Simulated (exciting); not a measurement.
Consider MgSe, space group P6_3mc.

```cif
data_structure
_symmetry_space_group_name_H-M 'P 1'
_symmetry_Int_Tables_number 1
_cell_length_a 4.2215
_cell_length_b 4.2215
_cell_length_c 6.8167
_cell_angle_alpha 90.000
_cell_angle_beta 90.000
_cell_angle_gamma 120.000
_cell_volume 105.20
loop_
_atom_site_label
_atom_site_type_symbol
_atom_site_fract_x
_atom_site_fract_y
_atom_site_fract_z
_atom_site_occupancy
Se1 Se 0.33333 0.66667 0.37669 1
Se2 Se 0.66667 0.33333 0.87669 1
Mg3 Mg 0.33333 0.66667 0.99831 1
Mg4 Mg 0.66667 0.33333 0.49831 1
```

Absorber: atom 3, with 4 Se at 2.57 Å (tetrahedral, site symmetry 3m). Method: exciting, all-electron LAPW+lo, LDA, exchange and screened direct term (singlet BSE), 4×4×2 shifted k points, 36 conduction bands, |G+q| up to 3 bohr⁻¹, full RPA screening with nempty = 67, Lorentzian half width 0.45 eV.

**Question.** Predict the Mg K near-edge structure at this level.

Bound core exciton? Undecided on this mesh: the first bright state (over 5 % of the brightest) lies at 0.48 eV from the Kohn–Sham onset and at -0.56 eV from the lowest bare transition of its own mesh; weaker or dark states reach down to -0.57 eV. Maxima (height): 0.6 eV (1.00), 2.6 eV (0.69), 5.8 eV (0.41), 9.9 eV (0.38) and 15.5 eV (0.27).

Energy from the Kohn–Sham onset, core level to the lowest empty state found on the meshes used; Im ε in relative units:

```csv
E (eV),Im ε
-3.5,0.02
-3.0,0.03
-2.5,0.04
-2.0,0.05
-1.5,0.06
-1.0,0.10
-0.5,0.18
0.0,0.40
0.5,0.95
1.0,0.77
1.5,0.61
2.0,0.64
2.5,0.68
3.0,0.65
3.5,0.56
4.0,0.45
4.5,0.38
5.0,0.38
5.5,0.39
6.0,0.40
6.5,0.35
7.0,0.32
7.5,0.27
8.0,0.31
8.5,0.33
9.0,0.34
9.5,0.35
10.0,0.37
10.5,0.31
11.0,0.29
11.5,0.23
12.0,0.20
12.5,0.20
13.0,0.23
13.5,0.23
14.0,0.23
14.5,0.24
15.0,0.25
15.5,0.27
16.0,0.26
16.5,0.23
17.0,0.21
17.5,0.18
18.0,0.19
18.5,0.17
```

With 32 k points the binding energies are rough, and fine structure above the first lines is partly noise of the mesh. Exchange and the short-range direct term aren't converged in the kernel cutoff. The zero comes from the unshifted 4×4×2 ground-state mesh; it is exact only where the band minimum lies on that mesh. The structure is a Materials Project entry, computed there, and may be a hypothetical form.

Measured cost of this study's runs, whether or not they are used above (exciting, LDA, LAPW, MgSe, 4 atoms, k-mesh 4×4×2), all on 2 MPI ranks of Arm Neoverse V1, shared host:

| run | empty bands | runs | wall time |
| --- | --- | --- | --- |
| SCF | – | 2 | 27 to 28 s each |
| core-level BSE | 36 | 1 | 22 min |

Each time is that of one step. Some steps read the files of earlier runs, which need not all be listed here.

[Banner, clock and machine lines of the logs are left out without a mark of their own.]

[Logs are printed without paths, hosts, clocks, repeated set-up lines and the standing remarks that a program may print on its own settings, such as how far it seeks lower states.]

[Hosts, paths, dates, database ids (printed as entryN), source tags and the programs' standing remarks are cut or masked in the printed files.]
